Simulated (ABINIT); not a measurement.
## A GW chain in ABINIT: K2Te (Fm-3m)

How does a plane-wave GW calculation on K2Te (Fm-3m) run from the first input to the gap?

Calculated with ABINIT 10.8.3; LDA and many-body steps on it, plane waves.

The database entry behind the starting cell differs from later determinations by our own check (0.1 to 0.3 % short, probably kX units), so it need not match the best structure at ambient conditions.

**1. Starting point**

It takes space group Fm-3m (No. 225, cubic). Conventional cell: a = 8.152 Å, b = 8.152 Å, c = 8.152 Å, α = 90.00°, β = 90.00°, γ = 90.00°. K has 4 Te at 3.53 Å nearest. Nearest to Te lie 8 K at 3.53 Å. Farther neighbours and most contacts between anions are not listed.

As a file:

```cif
data_structure
_symmetry_space_group_name_H-M 'Fm-3m'
_symmetry_Int_Tables_number 225
_cell_length_a 8.1520
_cell_length_b 8.1520
_cell_length_c 8.1520
_cell_angle_alpha 90.000
_cell_angle_beta 90.000
_cell_angle_gamma 90.000
_cell_volume 541.74
loop_
_atom_site_label
_atom_site_type_symbol
_atom_site_symmetry_multiplicity
_atom_site_Wyckoff_symbol
_atom_site_fract_x
_atom_site_fract_y
_atom_site_fract_z
_atom_site_occupancy
K1 K 8 c 0.25000 0.75000 0.75000 1
Te1 Te 4 a 0.00000 0.00000 0.00000 1
```

The cell and positions come from the Crystallography Open Database and are kept as given unless a step says otherwise. Spin-orbit coupling is left out unless a step names it.

**2. Ground state**

This step: ABINIT 10.8.3; DFT, LDA, plane waves, norm-conserving pseudopotentials.

The ground-state density comes first.

run.abi reads:

```
acell 3*1.0 Angstrom
rprim 
  -0.000000000000 4.076000000000 4.076000000000
  4.076000000000 -0.000000000000 4.076000000000
  4.076000000000 4.076000000000 -0.000000000000
ntypat 2
znucl 19 52
natom 3
typat 1 1 2
xred 
  0.250000000000 0.250000000000 0.250000000000
  0.750000000000 0.750000000000 0.750000000000
  0.000000000000 0.000000000000 0.000000000000
pp_dirpath "pseudos"
pseudos "K.upf, Te.upf"
ecut 34
ngkpt 4 4 4
nshiftk 1
shiftk 0 0 0
kptopt 1
chksymbreak 0
nband 22
occopt 1
tolvrs 1e-10
nstep 60
prtwf 0
optforces 0
optstress 0
indata_prefix "in"
outdata_prefix "out"
tmpdata_prefix "tmp"
```

Run with:

```console
$ OMP_NUM_THREADS=1 mpirun -n 4 abinit run.abi > log
```

Numbers of over 12 decimals in the logs are rounded to 6 here.

The program printed:

```text
.Version 10.8.3 of ABINIT. v10.8.2 released Aug 2026.

 Symmetries : space group Fm -3 m (#225); Bravais cF (face-center cubic)
================================================================================
 Values of the parameters that define the memory need of the present run
     intxc =       0    ionmov =       0      iscf =       7    lmnmax =       6
     lnmax =       6     mgfft =      60  mpssoang =       3    mqgrid =    3001
     natom =       3  nloc_mem =       1    nspden =       1   nspinor =       1
    nsppol =       1      nsym =      48    n1xccc =    2501    ntypat =       2
    occopt =       1   xclevel =       1
-    mband =          22        mffmem =           1         mkmem =           2
       mpw =        8681          nfft =      216000          nkpt =           8
================================================================================
  Rough estimation (10% accuracy) of disk space for files :
================================================================================

--------------------------------------------------------------------------------
------------- Echo of variables that govern the present computation ------------
--------------------------------------------------------------------------------
 -outvars: echo values of preprocessed input variables --------
            acell      1.8897261259E+00  1.8897261259E+00  1.8897261259E+00 Bohr

      chksymbreak           0
             ecut      3.40000000E+01 Hartree
-          fftalg         312

              ixc       -1012
              kpt      0.00000000E+00  0.00000000E+00  0.00000000E+00
                       2.50000000E-01  0.00000000E+00  0.00000000E+00
                       5.00000000E-01  0.00000000E+00  0.00000000E+00
                       2.50000000E-01  2.50000000E-01  0.00000000E+00
                       5.00000000E-01  2.50000000E-01  0.00000000E+00
                      -2.50000000E-01  2.50000000E-01  0.00000000E+00
                       5.00000000E-01  5.00000000E-01  0.00000000E+00
                      -2.50000000E-01  5.00000000E-01  2.50000000E-01
         kptrlatt        4    0    0      0    4    0      0    0    4
          kptrlen      4.35720539E+01
P           mkmem           2
            natom           3
            nband          22
            ngfft          60      60      60
             nkpt           8
            nstep          60
             nsym          48
           ntypat           2
              occ      2.000000  2.000000  2.000000  2.000000  2.000000  2.000000
                       2.000000  2.000000  2.000000  2.000000  2.000000  2.000000
                       2.000000  2.000000  2.000000  2.000000  2.000000  0.000000
                       0.000000  0.000000  0.000000  0.000000
        optforces           0
        optstress           0
            prtwf           0
            rprim     -0.0000000000E+00  4.0760000000E+00  4.0760000000E+00
                       4.0760000000E+00 -0.0000000000E+00  4.0760000000E+00
                       4.0760000000E+00  4.0760000000E+00 -0.0000000000E+00
          spgroup         225

           tolvrs      1.00000000E-10

             xred      2.5000000000E-01  2.5000000000E-01  2.5000000000E-01
                       7.5000000000E-01  7.5000000000E-01  7.5000000000E-01
[...]
znucl       19.00000   52.00000

================================================================================

 chkinp: Checking input parameters for consistency.

================================================================================
== DATASET  1 ==================================================================
-   mpi_nproc: 4, omp_nthreads: 1 (-1 if OMP is not activated)

--- !DatasetInfo
iteration_state: {dtset: 1, }
dimensions: {natom: 3, nkpt: 8, mband: 22, nsppol: 1, nspinor: 1, nspden: 1, mpw: 8681, }
cutoff_energies: {ecut:  34.0, pawecutdg:  -1.0, }
electrons: {nelect:   3.40000000E+01, charge:   0.00000000E+00, occopt:   1.00000000E+00, tsmear:   1.00000000E-02, }

 Real(R)+Recip(G) space primitive vectors, cartesian coordinates (Bohr,Bohr^-1):
 R(1)=  0.0000000  7.7025237  7.7025237  G(1)= -0.0649138  0.0649138  0.0649138
 R(2)=  7.7025237  0.0000000  7.7025237  G(2)=  0.0649138 -0.0649138  0.0649138
 R(3)=  7.7025237  7.7025237  0.0000000  G(3)=  0.0649138  0.0649138 -0.0649138
 Unit cell volume ucvol=  9.1396407E+02 bohr^3
 Angles (23,13,12)=  6.00000000E+01  6.00000000E+01  6.00000000E+01 degrees

 getcut: wavevector=  0.0000  0.0000  0.0000  ngfft=  60  60  60
         ecut(hartree)=     34.000   => boxcut(ratio)=   2.09845

--- Pseudopotential description ------------------------------------------------
- K Generated using ONCVPSP code by D. R. Hamann
- 19.00000   9.00000  180309                  znucl, zion, pspdat
12 -1012 2 -1 2170                            pspcod,pspxc,lmax,lloc,mmax
     nproj     2     2     2
  pspatm : epsatm=    8.21740868
         --- l  ekb(1:nproj) -->
[...]
pspatm: atomic psp has been read  and splines computed

- Te Generated using ONCVPSP code by D. R. Hamann
- 52.00000  16.00000  180309                  znucl, zion, pspdat
12 -1012 2 -1 1278                            pspcod,pspxc,lmax,lloc,mmax
     nproj     2     2     2
  pspatm : epsatm=   36.15519577
         --- l  ekb(1:nproj) -->
[...]
pspatm: atomic psp has been read  and splines computed

   1.78806045E+03                                ecore*ucvol(ha*bohr**3)
--------------------------------------------------------------------------------

_setup2: Arith. and geom. avg. npw (full set) are    8659.641    8659.626

================================================================================

--- !BeginCycle
iteration_state: {dtset: 1, }
solver: {iscf: 7, nstep: 60, nline: 4, wfoptalg: 0, }
tolerances: {tolvrs: 1.00E-10, }

     iter   Etot(hartree)      deltaE(h)  residm     vres2
 ETOT  1  -164.11672064470    -1.641E+02 8.113E-01 3.409E+02
 ETOT  2  -164.58425853035    -4.675E-01 3.423E-03 1.896E+01
 ETOT  3  -164.58629324566    -2.035E-03 8.073E-04 1.463E+00
 ETOT  4  -164.58640756379    -1.143E-04 1.308E-03 2.232E-01
 ETOT  5  -164.58641268435    -5.121E-06 3.488E-04 4.250E-02
 ETOT  6  -164.58641338630    -7.020E-07 4.808E-04 2.081E-03
 ETOT  7  -164.58641341125    -2.495E-08 2.166E-04 1.327E-04
 ETOT  8  -164.58641341639    -5.135E-09 2.313E-04 2.898E-06
 ETOT  9  -164.58641341668    -2.914E-10 1.052E-04 2.376E-08
 ETOT 10  -164.58641341668     2.842E-13 1.029E-04 3.242E-10
 ETOT 11  -164.58641341668     1.648E-12 3.514E-05 1.114E-11

 At SCF step   11       vres2   =  1.11E-11 < tolvrs=  1.00E-10 =>converged.

--- !ResultsGS
iteration_state: {dtset: 1, }
comment   : Summary of ground state results
lattice_vectors:
- [ -0.0000000,   7.7025237,   7.7025237, ]
- [  7.7025237,  -0.0000000,   7.7025237, ]
- [  7.7025237,   7.7025237,  -0.0000000, ]
lattice_lengths: [  10.89301,   10.89301,   10.89301, ]
lattice_angles: [ 60.000,  60.000,  60.000, ] # degrees, (23, 13, 12)
lattice_volume:   9.1396407E+02
convergence: {deltae:  1.648E-12, res2:  1.114E-11, residm:  3.514E-05, diffor:  0.000E+00, }
etotal    :  -1.64586413E+02
entropy   :   0.00000000E+00
fermie    :   3.09323110E-02
cartesian_stress_tensor: null
pressure_GPa: null
xred      :
- [  2.5000E-01,   2.5000E-01,   2.5000E-01,  K]
- [  7.5000E-01,   7.5000E-01,   7.5000E-01,  K]
- [  0.0000E+00,   0.0000E+00,   0.0000E+00, Te]
cartesian_forces: null
force_length_stats: {min: null, max: null, mean: null, }

 Integrated electronic density in atomic spheres:
 ------------------------------------------------
 Atom  Sphere_radius  Integrated_density
[...]
2        2.00000          6.91130337
    3        2.00000         11.98307513
================================================================================

 ----iterations are completed or convergence reached----

 Mean square residual over all n,k,spin=   64.286E-08; max=  35.137E-06
 reduced coordinates (array xred) for    3 atoms
       0.250000000000      0.250000000000      0.250000000000
       0.750000000000      0.750000000000      0.750000000000
       0.000000000000      0.000000000000      0.000000000000
 rms dE/dt=  0.0000E+00; max dE/dt=  0.0000E+00; dE/dt below (all hartree)
    1       0.000000000000      0.000000000000      0.000000000000
    2       0.000000000000      0.000000000000      0.000000000000
    3       0.000000000000      0.000000000000      0.000000000000

 cartesian coordinates (angstrom) at end:
    1      2.038000     2.038000     2.038000
    2      6.114000     6.114000     6.114000
    3      0.000000     0.000000     0.000000
 length scales=  1.889726125908  1.889726125908  1.889726125908 bohr
              =  1.000000000000  1.000000000000  1.000000000000 angstroms
 prteigrs : about to open file out_EIG
 Fermi (or HOMO) energy (hartree) =   0.03093   Average Vxc (hartree)=  -0.27442
 Eigenvalues (hartree) for nkpt=   8  k points:
 kpt#   1, nband= 22, wtk=  0.01563, kpt=  0.0000  0.0000  0.0000 (reduced coord)
  -1.22532   -1.22532   -1.22532   -1.22516   -1.22516   -1.04246   -1.04142   -0.44508
  -0.44508   -0.44508   -0.44091   -0.44091   -0.44091   -0.28659    0.02878    0.02878
   0.02878    0.10301    0.20930    0.20930    0.26582    0.26582
 prteigrs : prtvol=0 or 1, do not print more k-points.

--- !EnergyTerms
iteration_state     : {dtset: 1, }
comment             : Components of total free energy in Hartree
kinetic             :  7.72370245775241E+01
hartree             :  5.15231313974777E+01
xc                  : -3.67038876266348E+01
Ewald energy        : -8.29249053996196E+01
psp_core            :  1.95637936117365E+00
local_psp           : -1.55443495450129E+02
non_local_psp       : -2.02306602764676E+01
total_energy        : -1.64586413416675E+02
total_energy_eV     : -4.47862446632186E+03
band_energy         : -2.21767066119463E+01

== END DATASET(S) ==============================================================
================================================================================

 -outvars: echo values of variables after computation  --------
           etotal     -1.6458641342E+02
            nband          22
             nkpt           8
          spgroup         225
 [... the other variables as echoed above ...]

 Calculation completed.
```

The job ended after 17 s (4 MPI ranks of Intel Xeon 6975P-C (Granite Rapids), shared host; peak memory 0.48 GiB).

This step gave:

| Quantity | Value |
| --- | --- |
| total energy | -4478.6245 eV |
| gap | 1.961 eV |
| k of the valence top | 0.5, 0, 0 |
| k of the conduction bottom | 0, 0, 0 |
| least direct gap | 2.020 eV |

The gap is indirect, with the least direct gap 0.06 eV higher.

(Part 1 of 3 ends here.)

[Paths, hosts, dates, memory and timing lines, banners, echoed tables and standing remarks are left out of the program output.]

[Logs are printed without paths, hosts, clocks, repeated set-up lines and the standing remarks that a program may print on its own settings, such as how far it seeks lower states.]

[Runs of the session that timed out or met a known fault of the program may be left out.]

[Hosts, paths, dates, database ids (printed as entryN), source tags and the programs' standing remarks are cut or masked in the printed files.]

[G0W0 gaps are taken among the corrected bands and points alone; a level outside them can change the order at an edge.]

[Where the unnamed code stands beside ABINIT at settings called matched, ABINIT's density can come from a denser mesh and the files from another edition; pairs whose starting gaps differed by over 0.03 eV were left out, so agreement reads better than it is.]
